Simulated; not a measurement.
# V_Li (−1) in a 64-atom cell of LiTaF6 (R-3), part 2 of 2

One charge state (−1) of a vacancy in LiTaF6 (R-3), run in a cell of 64 host atoms with 1 Li taken out.

Plane-wave PAW DFT, PBEsol and r2SCAN; relaxation and single points of a defect supercell at fixed charge in a uniform background.

So far: Set-up; Relaxation, PBEsol.

**3. Single point**

Level of this step: plane-wave PAW DFT, PBEsol; single point of a charged defect supercell on the structure relaxed with PBEsol.

Defect states can disperse in a cell of this size, so the energy is taken again at a 2×2×2 shifted mesh, on the relaxed structure. This run also reports how far each state near the gap is spread.

The sampling is now a 2×2×2 shifted mesh.

qm1.point/input.yaml

```yaml
crystal:
  checkpoint: "../qm1.relax.run"
  host: checkpoint
total_charge: -1
basis:
  ecutwfc: 420
  xc_grid: 2
hamiltonian:
  xc: pbesol
kpoints:
  mp_grid: { grid: [2, 2, 2], shift: [0.5, 0.5, 0.5] }
scf:
  occupations: { method: fermi_dirac, width: 0.01 }
  max_iter: 60
output:
  forces: true
  eigenvalues: true
  charged_corrections:
    epsilon: 2.05
    static_epsilon: 6.02
    defect_position: [0.25, 0.75, 0.75]
  eigenstates: { localisation: true }
  populations: true
  band_densities: [{ bands: [v1, v1] }, { bands: [c1, c1] }]
  write_density: true
  write_potential: true
  volumetric_format: npy
checkpoint:
  read: "../qm1.relax.run"
  write: "../qm1.point.run"
  compress: false
  write_wavefunctions: false
  write_every: 100000
```

Started as:

```
dft run input.yaml --threads 4 --pin off --max-ram 7536MiB --backend cpu --events-out ev --progress --plain --runs-dir out
```

Numbers of over 12 decimals in the logs are rounded to 6 here.

Log:

```text
[...]
crystal.checkpoint: the structure is that of <dir>, a `relax` run, at its step 5: its result, under pbesol at a charge of -1 e; 63 atoms read, 0 with a starting moment; crystal.structure_sha256 for this input is
[...]
Crystal: 63 atoms, lattice volume = 974.976 Å³
Basis set: ecut = 420 eV, 19063 PW (Γ), exchange–correlation on 150×150×150 points (8 copies of the dense FFT grid, shifted against one another)
Bands: 294, of which v1, the nominal top of the filled ones, is band 231 counted from 1 (230 counted from 0)
Symmetry: 1 space group operations
[...]
k-points: 4 of 8 (time reversal used)
[...]
Stability of the state it starts from, as read at its close in the unpolarized treatment: not read negative (Ritz values of 1 − χ₀K, real part plus size of imaginary part, from 0.98 to 1.0, by its mixing steps under no symmetry)
[...]
iter 1 solved again at ethr=3.62e-7 eV; its pass at ethr=3.10e-3 eV (dr2=1.67e-3 eV) is discarded
[...]
SCF iter   5: F=-118361.124205 eV  HF=-118361.124205 eV  |F-HF|=7.47e-9  |Δ(HF+E_count)|=   3.62e-8  Δρ=3.25e-6  dr2=8.00e-8  ethr=2.16e-11  ⟨swp⟩=8.0  Hψ=6364  notcnv=0
SCF 1 converged in 5 iterations: F = -118361.124205 eV  dr2 = 8.00e-8
[...]
SCF converged after 5 iterations
Free energy (F): -118361.124205 eV
[...]
Internal energy: -118361.124205 eV  (E = F + TS)
E sigma→0 (E₀):  -118361.124205 eV
Fermi energy:    2.108662 eV
[...]
--- Forces (eV/Å), atoms counted from 1 ---
  atom   1  Li     0.00000551    -0.00108003    -0.00011434
  atom   2  Ta    -0.00719257    -0.00972185     0.00371769
  [... 15 atoms left out ...]
  atom  18  Ta     0.00620614    -0.00953767    -0.00458499
  [... 7 atoms left out ...]
  atom  26  F     -0.02217196    -0.00080555    -0.00398371
  atom  27  F      0.01178986     0.01970266    -0.00249231
  atom  28  F      0.01287554    -0.02150535    -0.00567674
  atom  29  F      0.02253756     0.00045827     0.00351195
  atom  30  F     -0.01272318    -0.01921251     0.00347683
  atom  31  F     -0.01238178     0.02120857     0.00413466
  [... 9 atoms left out ...]
  atom  41  Ta    -0.00476221     0.00991722     0.00433827
  [... 7 atoms left out ...]
  atom  49  Ta     0.00982364    -0.00120984     0.00440631
  [... 14 atoms left out ...]
  max |Σ_I F_I| component: 8.99e-6 eV/Å
--- Charged-cell corrections in eV (Makov–Payne, q = -1.000 e, ε = 2.050 of the electrons, 6.020 with the ions) ---
[...]
E_corr1          = +1.023001  (monopole, q²α_M/2εL)
  F Makov-Payne    = n/a  (the rows are of the electrons' constant alone; dft place-levels tells what screens the charge)
[...]
--- Band table (eV) ---
[...]
[... further k-points left out ...]
--- Löwdin populations: 63 sites ---
  site symbol       q [e]
     0     Li      2.2429
     1     Ta     10.9422
  [... 15 atoms left out ...]
    17     Ta     10.9422
  [... 7 atoms left out ...]
    25      F      7.3652
    26      F      7.3652
    27      F      7.3653
    28      F      7.3653
    29      F      7.3653
    30      F      7.3653
  [... 9 atoms left out ...]
    40     Ta     10.9422
  [... 7 atoms left out ...]
    48     Ta     10.9422
  [... 14 atoms left out ...]
  spilling = 0.003872 (of n_electrons = 462.000000)
--- Band densities, each state counted as filled ---
  window                                       electrons  max residual (eV)  cut levels
  bands: [v1, v1]                               2.000000             1.4e-9           0
  bands: [c1, c1]                               2.000000             9.0e-5           1
```

It took 77 s on 4 threads of Arm Neoverse V1, shared host; peak memory 4.9 GiB; 4.6 min of CPU time.

The column dr2 measures how far the density is from self-consistency, as an energy; F and HF (Harris–Foulkes) agree once it is small.

Under PBEsol at a 2×2×2 shifted mesh the largest force component on this structure is 0.02 eV/Å.

States next to the filling edge at the first k-point, on the run's own zero (eigenstates.tsv). The participation number counts the atoms that a state is spread over, of 63; bands count from 0.

```
spin  band  energy (eV)  occupation  participation  largest share on  share
both   225       -1.083        2.00           20.8               F30   0.10
both   226       -1.081        2.00           20.8               F26   0.09
both   227       -1.058        2.00           29.6               F30   0.05
both   228       -0.916        2.00           27.2               F28   0.06
both   229       -0.913        2.00           25.3               F28   0.07
both   230       -0.910        2.00           17.8               F27   0.07
both   231        5.132        0.00            6.1              Ta33   0.28
both   232        5.133        0.00            6.1              Ta33   0.28
both   233        5.133        0.00            6.0              Ta33   0.28
both   234        5.149        0.00            5.0              Ta25   0.30
both   235        5.149        0.00            5.0              Ta25   0.31
```

Under PBEsol at the first k-point of a 2×2×2 shifted mesh, the highest filled state is spread over 18 of 63 atoms, and the lowest empty one, 6.04 eV above it, is spread over 6 of 63 atoms.

Löwdin populations of the atoms near the centre, and their excess over far atoms of the same element, which can also hold differences between inequivalent host sites (the log counts sites from 0):

```
atom  distance from the centre (Å)  electrons  excess
 F27                          2.09      7.365  -0.080
 F26                          2.09      7.365  -0.080
 F31                          2.09      7.365  -0.080
 F29                          2.10      7.365  -0.080
 F28                          2.10      7.365  -0.080
 F30                          2.10      7.365  -0.080
 Ta2                          3.93     10.942   0.009
Ta49                          3.94     10.942   0.009
```

Smooth density of the highest filled band in the ac plane at fractional y = 0.750, through the centre, with atoms of Li within 0.45 Å of it.

Ten steps, logarithmic in the rise over the least value, from '0' (-0.20 × 1e-3 Å⁻³) to '9' (1.26 × 1e-3 Å⁻³), each cell a mean:
```
6666776666666655555555555555566
8766777678875566655555556565667
9987276668987567766655556666568
9997756567987667886655556777667
7887555556777656787655556676656
6666655555666666666655555566556
6556665555566776656666555556776
6667886555567898766777655556788
7667898666658899865777655557678
6656888766766789875566655554666
5655577766776667766565555555555
5566656665676666655665555555555
5566776566666666666666555555555
5556777667765566766776655556555
5560677668877667886766655555555
5557266667885656787665655556555
5555555556666555666655555555555
5555555555555555555555555555555
5556655555555555555555555555555
6566776555556555555555555566776
6665788666625655555565556666788
7656788767775555555555556677678
6655567656776555555555556676666
6566666665676655555555555666656
```
Columns run along a (11.1 Å), rows up along c (11.1 Å). Atoms in or near the plane, at fractional coordinates: Li at (0.25, 0.25), Li at (0.75, 0.25), Li at (0.75, 0.75).

Smooth density of the lowest empty band in the ac plane at fractional y = 0.750, through the centre, with atoms of Li within 0.45 Å of it.

Values in units of 1e-4 Å⁻³, 13 rows by 16 columns, each cell a mean:
```
0.0 0.0 0.0 0.0 0.0 0.0 0.1 0.1 0.7 2.5 5.1 3.7 1.2 0.1 0.0 0.0
0.0 0.0 0.0 0.0 0.0 0.0 0.1 0.0 0.6 2.5 4.7 5.2 3.2 0.9 0.0 0.0
0.0 0.0 0.0 0.0 0.0 0.0 0.0 0.0 0.1 0.4 0.8 0.5 0.8 0.6 0.1 0.0
0.0 0.0 0.0 0.0 0.0 0.0 0.0 0.0 0.0 0.0 0.2 0.4 0.1 0.3 0.2 0.0
0.0 0.0 0.0 0.0 0.0 0.0 0.0 0.0 0.0 0.0 0.6 2.3 3.4 3.2 2.3 0.8
0.2 0.1 0.1 0.0 0.0 0.0 0.0 0.0 0.0 0.0 0.1 1.2 4.2 6.7 4.1 1.3
0.6 0.4 0.1 0.0 0.0 0.0 0.0 0.0 0.0 0.0 0.3 0.7 0.8 0.9 1.0 0.4
3.0 4.3 1.4 0.2 0.1 0.1 0.1 0.0 0.1 0.1 0.6 2.6 4.1 1.8 1.8 0.9
5.0 9.4 2.7 0.4 0.3 1.3 0.8 0.2 0.9 1.3 0.4 0.9 3.8 7.0 2.4 0.5
1.6 5.3 2.9 0.3 0.2 2.0 4.2 1.6 1.0 3.4 2.8 0.4 0.3 3.0 4.4 1.3
0.3 1.0 2.0 0.7 0.2 1.4 7.9 6.8 0.7 2.1 6.8 3.6 0.8 0.4 1.8 1.5
0.1 0.0 0.2 0.2 0.1 1.2 5.1 6.0 1.0 1.6 2.3 5.4 3.3 0.9 0.2 0.3
0.0 0.0 0.0 0.0 0.0 0.2 0.8 1.1 0.3 1.0 0.8 0.8 1.4 0.7 0.1 0.0
```
Columns run along a (11.1 Å), rows up along c (11.1 Å). Atoms in or near the plane, at fractional coordinates: Li at (0.25, 0.25), Li at (0.75, 0.25), Li at (0.75, 0.75).

Valence density in the ac plane at fractional y = 0.750, through the centre, with atoms of Li within 0.45 Å of it. It is the smooth field of the valence electrons, not physical close to the nuclei.

Values in e/Å³, 13 rows by 16 columns, each cell a mean:
```
0.0 0.0 0.0 0.0 0.0 0.0 0.0 0.0 0.0 0.0 0.1 0.0 0.0 0.0 0.0 0.0
0.1 0.1 0.0 0.0 0.0 0.0 0.0 0.0 0.1 0.1 0.1 0.1 0.1 0.0 0.0 0.0
0.0 0.1 0.0 0.0 0.0 0.0 0.0 0.0 0.0 0.1 0.1 1.2 0.9 0.1 0.0 0.0
0.0 0.0 0.0 0.0 0.0 0.0 0.1 0.0 0.0 0.0 0.1 1.1 3.3 0.1 0.1 0.0
0.0 0.0 0.0 0.0 0.0 0.0 0.1 0.1 0.0 0.0 0.0 0.1 0.1 0.1 0.1 0.1
0.0 0.0 0.0 0.0 0.0 0.0 0.0 0.0 0.0 0.0 0.0 0.0 0.0 0.1 0.0 0.0
0.0 0.0 0.0 0.0 0.0 0.0 0.0 0.0 0.0 0.0 0.0 0.0 0.0 0.0 0.0 0.0
0.0 0.0 0.1 0.0 0.0 0.0 0.0 0.0 0.0 0.0 0.0 0.0 0.0 0.0 0.0 0.0
0.1 0.1 0.1 0.1 0.1 0.1 0.0 0.0 0.1 0.1 0.1 0.1 0.1 0.1 0.0 0.0
0.0 0.0 0.1 2.1 3.5 0.1 0.0 0.0 0.0 0.0 0.1 2.2 3.4 0.1 0.0 0.0
0.0 0.0 0.1 0.1 0.8 0.1 0.1 0.1 0.0 0.0 0.1 0.1 0.7 0.1 0.1 0.1
0.0 0.0 0.0 0.1 0.0 0.1 0.1 0.1 0.0 0.0 0.0 0.1 0.0 0.1 0.1 0.1
0.0 0.0 0.0 0.0 0.0 0.0 0.0 0.0 0.0 0.0 0.0 0.0 0.0 0.0 0.0 0.0
```
Columns run along a (11.1 Å), rows up along c (11.1 Å). Atoms in or near the plane, at fractional coordinates: Li at (0.25, 0.25), Li at (0.75, 0.25), Li at (0.75, 0.75).

**4. Levels and charges at this geometry, r2SCAN**

r2SCAN on the same structure is run to see how far the result rests on the functional, though not on the errors that semilocal functionals share; the sampling changes too, to one point at (¼, ¼, ¼), so differences hold both changes. This run also reports how far each state near the gap is spread.

The sampling is now one point at (¼, ¼, ¼).

qm1.r2scan/input.yaml, as its differences from qm1.point/input.yaml of step 3:

```diff
@@ -5,8 +5,8 @@
 basis:
-  ecutwfc: 420
+  ecutwfc: 500
   xc_grid: 2
 hamiltonian:
-  xc: pbesol
+  xc: r2scan
 kpoints:
-  mp_grid: { grid: [2, 2, 2], shift: [0.5, 0.5, 0.5] }
+  mp_grid: { grid: [1, 1, 1], shift: [0.25, 0.25, 0.25] }
 scf:
@@ -28,4 +28,3 @@
 checkpoint:
-  read: "../qm1.relax.run"
-  write: "../qm1.point.run"
+  write: "../qm1.r2scan.run"
   compress: false
```

Log:

```text
[...]
Crystal: 63 atoms, lattice volume = 974.976 Å³
Basis set: ecut = 500 eV, 24741 PW (Γ), exchange–correlation on 180×180×180 points (8 copies of the dense FFT grid, shifted against one another)
Bands: 294, of which v1, the nominal top of the filled ones, is band 231 counted from 1 (230 counted from 0)
Symmetry: 1 space group operations
[...]
k-points: 1
[...]
SCF iter   1: F=—  HF=-119935.009939 eV  |F-HF|=—  |Δ(HF+E_count)|=         —  Δρ=8.68e-3  dr2=1.20e0  dr2_τ=2.30e0  ethr=1.77e-3  ⟨swp⟩=6.0  Hψ=1007  notcnv=0  defer=37
[...]
SCF iter   9: F=-119935.524786 eV  HF=-119935.524786 eV  |F-HF|=3.37e-8  |Δ(HF+E_count)|=   1.17e-7  Δρ=3.17e-6  dr2=8.49e-8  dr2_τ=7.95e-9  ethr=2.16e-11  ⟨swp⟩=16.0  Hψ=2148  notcnv=0
SCF 1 converged in 9 iterations: F = -119935.524786 eV  dr2 = 8.49e-8
[...]
SCF converged after 9 iterations
Free energy (F): -119935.524786 eV
[...]
[... 7 atoms left out ...]
  atom  49  Ta    -0.03740549     0.02322763    -0.03307581
  [... 14 atoms left out ...]
  max |Σ_I F_I| component: 9.63e-4 eV/Å
[...]
E_corr1          = +1.023001  (monopole, q²α_M/2εL)
[...]
--- Band table (eV) ---
[...]
--- Löwdin populations: 63 sites ---
  site symbol       q [e]
     0     Li      2.2283
     1     Ta     10.7879
  [... 15 atoms left out ...]
    17     Ta     10.7878
  [... 7 atoms left out ...]
    25      F      7.3952
    26      F      7.3952
    27      F      7.3953
    28      F      7.3953
    29      F      7.3953
    30      F      7.3953
  [... 9 atoms left out ...]
    40     Ta     10.7878
  [... 7 atoms left out ...]
    48     Ta     10.7879
  [... 14 atoms left out ...]
  spilling = 0.003685 (of n_electrons = 462.000000)
--- Band densities, each state counted as filled ---
  window                                       electrons  max residual (eV)  cut levels
  bands: [v1, v1]                               2.000000             1.8e-9           0
  bands: [c1, c1]                               2.000000             1.5e-4           1
[key lines of the parts left out:]
Fermi energy:    1.854168 eV
```

Elapsed: 39 s, on 4 threads; peak memory 2.5 GiB; 2.5 min of CPU time.

Under r2SCAN at one point at (¼, ¼, ¼) the largest force component on this structure is 0.04 eV/Å.

Under r2SCAN at one point at (¼, ¼, ¼), the highest filled state is spread over 18 of 63 atoms, and the lowest empty one, 6.62 eV above it, is spread over 6 of 63 atoms.

Smooth density of the highest filled band in the ac plane at fractional y = 0.750, through the centre, with atoms of Li within 0.45 Å of it.

Ten steps, logarithmic in the rise over the least value, from '_' (-0.52 × 1e-3 Å⁻³) to '@' (1.54 × 1e-3 Å⁻³), each cell a mean:
```
##############################################################
##########%%####%%%%@@##**##########################**########
########__######%%@@@@@@%%##############**##############**####
##%%######**######%%@@@@##############**######################
######################%%######################################
##############################################################
##############################################################
######%%%%%%################%%################################
######%%%%@@@@########++%%##%%%%########################**####
####**##@@@@@@%%########**############****##########**########
########**%%%%%%####%%########################################
##############################################################
########%%%%##################################################
########%%%%%%####%%%%##**##########################**########
######==##%%%%####@@@@%%##############################**######
######%%++########%%@@@@##############**######################
##############################################################
##############################################################
##############################################################
########%%%%##########################################**######
########%%@@@@########++############**##################**####
########%%@@@@%%##%%%%%%**############****####################
########**##%%######%%%%######################################
######################%%######################################
```
Columns run along a (11.1 Å), rows up along c (11.1 Å). Atoms in or near the plane, at fractional coordinates: Li at (0.25, 0.25), Li at (0.75, 0.25), Li at (0.75, 0.75).

From the caveats of place-levels on the PBEsol run of this state at a 2×2×2 shifted mesh, each cut to its opening words:

- charge −1: it parts from the run at its places by a charge that spreads by about 4.4 Å along one vector (1.6 Å or more is wide), by its potential at epsilon 2.05, taken [...]
- charge −1: its alignment with the host at atomic sites is doubtful: the mean over the far sites moves by +0.5987 eV from their farther parts to their nearer, more than [...]

**5. Results**

```
charge                                                                     : −1
total moment                                                               : none, the run has no spin polarisation
energy gained in the first finished relaxation of this state as set up     : 1.44 eV, from the randomly displaced start
largest displacement from the ideal sites (PBEsol)                         : 0.16 Å
atoms nearest to the centre (PBEsol)                                       : F 2.09, F 2.09, F 2.09, F 2.10, F 2.10, F 2.10 Å
highest filled state at the first k-point (PBEsol, 2×2×2 shifted mesh)     : spread over 18 of 63 atoms
lowest empty state at the first k-point (PBEsol, 2×2×2 shifted mesh)       : 6.04 eV above it, spread over 6 of 63 atoms
highest filled state at the first k-point (r2SCAN, one point at (¼, ¼, ¼)) : spread over 18 of 63 atoms
lowest empty state at the first k-point (r2SCAN, one point at (¼, ¼, ¼))   : 6.62 eV above it, spread over 6 of 63 atoms
```

At charge −1 the cell relaxes by 1.44 eV from its start (a figure that depends in part on that start) in its first finished relaxation; after the last one (PBEsol) atoms stand up to 0.16 Å from the ideal sites; at the first k-point (PBEsol, 2×2×2 shifted mesh) the highest filled state is spread over 18 of 63 atoms and the lowest empty one lies 6.04 eV above it. place-levels (PBEsol) holds charge −1 at 0 μB, and puts (0/−1) at 0.42 eV above the valence top, with a gap of 6.35 eV. The energy fell by 1.443 eV from the randomly displaced start; against the sites as typed, F31 ends farthest off, by 0.16 Å, once the mean shift is taken out. Against a neutral run at the same places, place-levels reads the difference in charge as wide (4.39 Å where it is widest against the cell, wide from 1.57 Å); the carrier so read can be that of either run. Keep in mind (PBEsol results): PBEsol makes the gap too small and tends to spread out bound carriers; spin–orbit coupling, which can matter with heavy atoms, is left out.

[Logs are printed without paths, hosts, clocks, repeated set-up lines and the standing remarks that a program may print on its own settings, such as how far it seeks lower states.]

[Hosts, paths, dates, database ids (printed as entryN), source tags and the programs' standing remarks are cut or masked in the printed files.]

[A defect's name tells the site on which it was built; relaxed atoms can leave that site.]

[For some hosts the program warned that the k-mesh of the response run may be too coarse for force constants and the static dielectric constant; such warnings are not shown here.]
